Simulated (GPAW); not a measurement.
## Magnetic state of GdNi2 from several starts

A self-consistent run ends on one state, which hangs on the start. Several orders of GdNi2 are started in GPAW and their energies compared.

Program: GPAW 26.7.0. Level of theory: PBE with U = 6 eV on Gd f; plane waves with GPAW's PAW setups, scalar-relativistic. Results are calculated unless marked as measured.

**1. The structure**

It takes space group Fd-3m (No. 227, cubic). Conventional cell: a = 7.146 Å, b = 7.146 Å, c = 7.146 Å, α = 90.00°, β = 90.00°, γ = 90.00°. Nearest to Gd lie 12 Ni at 2.96 Å and 4 Gd at 3.09 Å. Ni has 6 Ni at 2.53 Å and 6 Gd at 2.96 Å nearest. Farther neighbours are not listed.

The cell comes from a database of computed structures and need not be the stable phase.

**2. Start 1: ferro ++++++**

Parallel moments need no larger cell; this start tests for a ferromagnetic state only. A Hubbard term is added for the open shell, at a value in common use.

order1.py

```python
import json
import numpy as np
from ase import Atoms
from ase.parallel import paropen, parprint
from gpaw import GPAW

atoms = Atoms(['Gd', 'Gd', 'Ni', 'Ni', 'Ni', 'Ni'],
    cell=[[0.0, 3.5730754, 3.5730754],
         [3.5730754, 0.0, 3.5730754],
         [3.5730754, 3.5730754, 0.0]],
    scaled_positions=[[0.0, 0.0, 0.0],
         [0.25, 0.25, 0.25],
         [0.625, 0.625, 0.625],
         [0.125, 0.625, 0.625],
         [0.625, 0.125, 0.625],
         [0.625, 0.625, 0.125]],
    pbc=True,
    magmoms=[7.0, 7.0, 1.0, 1.0, 1.0, 1.0])
atoms.calc = GPAW(mode={'name': 'pw', 'ecut': 700},
    xc='PBE',
    kpts={'size': (8, 8, 8), 'gamma': True},
    occupations={'name': 'fermi-dirac', 'width': 0.05},
    convergence={'density': 1e-05, 'energy': 1e-05},
    maxiter=200,
    setups={'Gd': ':f,6.0'},
    symmetry={'tolerance': 1e-4},
    txt='order1.txt')
e = atoms.get_potential_energy(force_consistent=True)
res = {'free_energy': e, 'energy_sigma0': atoms.get_potential_energy(), 'fermi_energy': atoms.calc.get_fermi_level()}
res['moments'] = atoms.get_magnetic_moments().tolist()
res['total'] = atoms.get_magnetic_moment()
parprint('site moments (muB):', np.round(res['moments'], 3))
parprint(f"total moment: {res['total']:.3f} muB")
parprint(f'free energy: {e:.6f} eV')
atoms.calc.write('order1.gpw')
with paropen('results.json', 'w') as f:
    json.dump(res, f)
```

Run with:

```
$ OMP_NUM_THREADS=1 mpirun -n 4 gpaw python order1.py > order1.log
```

Output:

```text
site moments (muB): [ 7.    7.   -0.12 -0.12 -0.12 -0.12]
total moment: 14.151 muB
free energy: -58.790726 eV

--- order1.txt ---
Input parameters:
  mode=PW(ecut=700),
  convergence={'density': 1e-05, 'energy': 1e-05},
  kpts=MonkhorstPack(size=(8, 8, 8), gamma=True),
  maxiter=200,
  occupations=Occupations(name='fermi-dirac', width=0.05),
  setups={'Gd': ':f,6.0'},
  symmetry=Symmetry(tolerance=0.0001),
  xc=XC(name='PBE')

Diagonalizing LCAO Hamiltonian
Converting LCAO to pw mode

                     Ni
               Ni
                Ni
                    Ni
             Gd

       Gd

Atoms  # Å, Bohr magnetons
|   | symbol |        x |        y |        z |    initial magnetic moments |
|---|--------|----------|----------|----------|-----------------------------|
| 0 |     Gd | 0.000000 | 0.000000 | 0.000000 | ( 0.0000,  0.0000,  7.0000) |
| 1 |     Gd | 1.786538 | 1.786538 | 1.786538 | ( 0.0000,  0.0000,  7.0000) |
| 2 |     Ni | 4.466344 | 4.466344 | 4.466344 | ( 0.0000,  0.0000,  1.0000) |
| 3 |     Ni | 4.466344 | 2.679807 | 2.679807 | ( 0.0000,  0.0000,  1.0000) |
| 4 |     Ni | 2.679807 | 4.466344 | 2.679807 | ( 0.0000,  0.0000,  1.0000) |
| 5 |     Ni | 2.679807 | 2.679807 | 4.466344 | ( 0.0000,  0.0000,  1.0000) |

Unit cell  # Å
| periodic |        x |        y |        z |  lengths |    angles |
|----------|----------|----------|----------|----------|-----------|
|      yes | 0.000000 | 3.573075 | 3.573075 | 5.053092 | 60.000000 |
|      yes | 3.573075 | 0.000000 | 3.573075 | 5.053092 | 60.000000 |
|      yes | 3.573075 | 3.573075 | 0.000000 | 5.053092 | 60.000000 |

Number of symmetries: 24

BZ-sampling:
  Number of BZ points: 512
  Number of IBZ points: 29

  Monkhorst-Pack size: [8, 8, 8]
  Monkhorst-Pack shift: [0.0625, 0.0625, 0.0625]

K-points  # in reciprocal-cell coordinates
|     |                                coordinates |     weight |
|-----|--------------------------------------------|------------|
|   0 | (  0.00000000,   0.00000000,   0.00000000) | 0.00195312 |
|   1 | (  0.12500000,   0.12500000,   0.00000000) | 0.01171875 |
|   2 | (  0.12500000,   0.12500000,   0.12500000) | 0.01562500 |
|   3 | (  0.25000000,   0.12500000,   0.12500000) | 0.02343750 |
|   4 | (  0.25000000,   0.25000000,   0.00000000) | 0.01171875 |
|   5 | (  0.25000000,   0.25000000,   0.12500000) | 0.04687500 |
|   6 | (  0.25000000,   0.25000000,   0.25000000) | 0.01562500 |
|   7 | (  0.37500000,   0.25000000,  -0.37500000) | 0.04687500 |
|   8 | (  0.37500000,   0.25000000,   0.12500000) | 0.04687500 |
|   9 | (  0.37500000,   0.25000000,   0.25000000) | 0.04687500 |
| ... |                                            |            |
|  28 | (  0.50000000,   0.50000000,   0.50000000) | 0.00781250 |

Plane wave coefficients: 3860
Cutoff: 700.0 eV

Spin-components: 2 (collinear spins)
Bands:           75
Projectors:      40
Spin-degeneracy: 1
Datatype:        complex128

Parallelization:
  kpt:    4
  domain: 1
  band:   1

Density:
  Valence electrons: 100.0
  Components: 2
  Grid points: [32 32 32]
  Charge: 0.0  # |e|

Potential:
  Grid points: [32 32 32]

species:
  Gd:
    name:    Gadolinium
    Z:       64.0
    valence: 18
    core:    46
    charge:  0.0  # [|e|]
    Hubbard: {U: 6.0,  # eV
              l: 3,
              scale: True}
    compensation charges:
      type: gauss
      rc: 0.35  # [Å]
      lmax: 2
    cutoffs:
      filter: 1.17  # [Å]
      core: 1.83  # [Å]
    projectors
    | kind |    occ | energy [eV] | rcut [Å] |
    |------|--------|-------------|----------|
    |   5s |  2.000 |     -49.740 |    1.164 |
    |   6s |  2.000 |      -4.126 |    1.164 |
    |   5p |  6.000 |     -27.264 |    1.164 |
    |   6p |  0.000 |      -1.333 |    1.164 |
    |   5d |  1.000 |      -2.532 |    1.164 |
    |   4f |  7.000 |      -8.689 |    1.164 |
    |    d |        |      24.679 |    1.164 |
    |    f |        |      18.522 |    1.164 |

    Using partial waves for Gd as LCAO basis

  Ni:
    name:    Nickel
    Z:       28.0
    valence: 16
    core:    12
    charge:  0.0  # [|e|]
    compensation charges:
      type: gauss
      rc: 0.36  # [Å]
      lmax: 2
    cutoffs:
      filter: 2.14  # [Å]
      core: 1.98  # [Å]
    projectors
    | kind |    occ | energy [eV] | rcut [Å] |
    |------|--------|-------------|----------|
    |   4s |  2.000 |      -5.642 |    1.164 |
    |   3p |  6.000 |     -71.394 |    1.207 |
    |   4p |  0.000 |      -1.226 |    1.207 |
    |   3d |  8.000 |      -8.875 |    1.138 |
    |    s |        |      21.570 |    1.164 |
    |    d |        |      18.337 |    1.138 |

    Using partial waves for Ni as LCAO basis

Reference energy: -778875.141640  # eV

eigensolver:
  PPCG
  Converge bands: occupied
  niter=2

density mixing:
  MSR1-Mixer
  Pratt-step length: 0.05
  Maximum mixing coefficient: 0.75
  Old densities: 10
  SVD Regularization: 0.005
  Good broyden scale: 1.0
  Trust region scale: 1.0
  Backstep threshold: 4.0
  History deletion threshold: 6.0
  Fourier metric: weight=20.0, sigma=0.015

occupation numbers:
  Fermi-Dirac:
    width: 0.0500  # eV

poisson solver:
  ecut: 5600.0  # eV

xc functional:
  name: PBE with 2 nearest neighbor stencil

convergence criteria:
- Maximum integral of absolute [dens]ity change: 1e-05 electrons / valence electron
- Maximum [total energy] change in last 3 cyles: 1e-05 eV / valence electron
- Maximum integral of absolute [eigenst]ate change: 4e-08 eV^2 / valence electron
maximum number of iterations: 200

SCF iterations
|iter     |      energy | eigst |  dens |  magmom |
|---------|-------------|-------|-------|---------|
|iter:   1|       0s |  -86.044054 | +0.89 |       | +18.0036|
|iter:   2|       8s |  -60.496883 | +0.12 | -0.54 | +17.4680|
|iter:   3|      16s |  -59.524764 | -0.92 | -1.11 | +17.3089|
|iter:   4|      24s |  -58.246019 | -0.72 | -1.16 | +16.8009|
|iter:   5|      32s |  -58.474303 | -0.66 | -1.26 | +16.1374|
|iter:   6|      40s |  -59.393889 | -1.09 | -1.41 | +15.3786|
|iter:   7|      48s |  -59.029283 | -1.88 | -1.46 | +14.9198|
|iter:   8|      56s |  -58.849083 | -1.76 | -1.62 | +14.0914|
|iter:   9|      64s |  -58.998805 | -2.12 | -1.76 | +13.9203|
|iter:  10|      72s |  -58.803749 | -1.79 | -1.85 | +13.7701|
|iter:  11|      80s |  -58.791696 | -2.53 | -2.15 | +13.9354|
|iter:  12|      88s |  -58.778960 | -2.36 | -2.38 | +14.1001|
|iter:  13|      96s |  -58.779573 | -3.47 | -2.88 | +14.1667|
|iter:  14|     104s |  -58.779570c| -4.43 | -2.97 | +14.1595|
|iter:  15|     112s |  -58.779581c| -5.27 | -3.79 | +14.1558|
|iter:  16|     120s |  -58.779579c| -5.93 | -4.07 | +14.1508|
|iter:  17|     128s |  -58.779579c| -6.86 | -4.83 | +14.1508|
|iter:  18|     135s |  -58.779578c| -7.51c| -5.12c| +14.1507|

Converged in 18 steps
Energy contributions relative to reference atoms: (reference = -778875.141640)

Energy contributions:
  Kinetic:         102.387927
  Coulomb:         -83.474640
  Zero:             -0.634038
  External:          0.000000
  Xc:              -77.047679
  Entropy:          -0.022296
  Spinorbit:         0.000000
  ----------------------------
  Free energy:     -58.790726
  Extrapolated:    -58.779578

dipole moment: (-50.896563, -50.896563, -50.896563)  # |e|*Ang

Total magnetic moment: (0.000000, 0.000000, 14.150706)

Local magnetic moments
|        x |        y |         z |
|----------|----------|-----------|
| 0.000000 | 0.000000 |  7.000104 |  # Gd   0
| 0.000000 | 0.000000 |  7.000104 |  # Gd   1
| 0.000000 | 0.000000 | -0.120151 |  # Ni   2
| 0.000000 | 0.000000 | -0.120151 |  # Ni   3
| 0.000000 | 0.000000 | -0.120151 |  # Ni   4
| 0.000000 | 0.000000 | -0.120151 |  # Ni   5

Fermi level: 10.697
Eigenvalues  # (at kpt = [0.000, 0.000, 0.000])
| band index |      eig [eV] | occ [0-1] |      eig [eV] | occ [0-1] |
|------------|---------------|-----------|---------------|-----------|
|          0 |       -52.810 |     1.000 |       -52.962 |     1.000 |
|        ... |               |           |               |           |
|         42 |         8.295 |     1.000 |        10.535 |     0.962 |
|         43 |         8.295 |     1.000 |        10.964 |     0.005 |
|         44 |         9.077 |     1.000 |        10.964 |     0.005 |
|         45 |         9.077 |     1.000 |        10.964 |     0.005 |
|         46 |         9.621 |     1.000 |        11.167 |     0.000 |
|         47 |         9.621 |     1.000 |        12.789 |     0.000 |
|         48 |         9.621 |     1.000 |        12.789 |     0.000 |
|         49 |         9.687 |     1.000 |        12.789 |     0.000 |
|         50 |         9.687 |     1.000 |        14.181 |     0.000 |
|         51 |         9.687 |     1.000 |        14.285 |     0.000 |
|         52 |         9.705 |     1.000 |        14.285 |     0.000 |
|         53 |         9.705 |     1.000 |        14.285 |     0.000 |
|         54 |        10.440 |     0.994 |        14.393 |     0.000 |
|         55 |        10.440 |     0.994 |        14.393 |     0.000 |
|         56 |        10.440 |     0.994 |        14.393 |     0.000 |
|         57 |        10.701 |     0.480 |        14.715 |     0.000 |
|        ... |               |           |               |           |
|         74 |        23.643 |     0.000 |        24.480 |     0.000 |

No gap
No difference between direct/indirect transitions
```

Wall time 2.6 min (4 MPI ranks of Arm Neoverse V1, shared host); peak memory 1.6 GiB; 10 min of CPU time.

Spin moment in the augmentation sphere by atom:

```csv
atom,spin moment in the augmentation sphere (μB)
Gd1,7.00
Gd2,7.00
Ni3,-0.12
Ni4,-0.12
Ni5,-0.12
Ni6,-0.12
```

Numbers from this step:

```yaml
magnetization: 14.15 μB
final_state: ferromagnetic
```

The moments seeded on 4 Ni atoms fell under 0.15 μB.

After 18 cycles the largest moment stands at 7.00 μB.

(Part 1 of 2 ends here.)

[Logs and program files are shortened in this print: banners, set-up blocks, solver, clock and traceback lines can be left out without a mark of their own.]

[Logs are printed without paths, hosts, clocks, repeated set-up lines and the standing remarks that a program may print on its own settings, such as how far it seeks lower states.]

[Hosts, paths, dates, database ids (printed as entryN), source tags and the programs' standing remarks are cut or masked in the printed files.]

[Where a cell is said to come from a database of computed structures, the database is the Materials Project.]
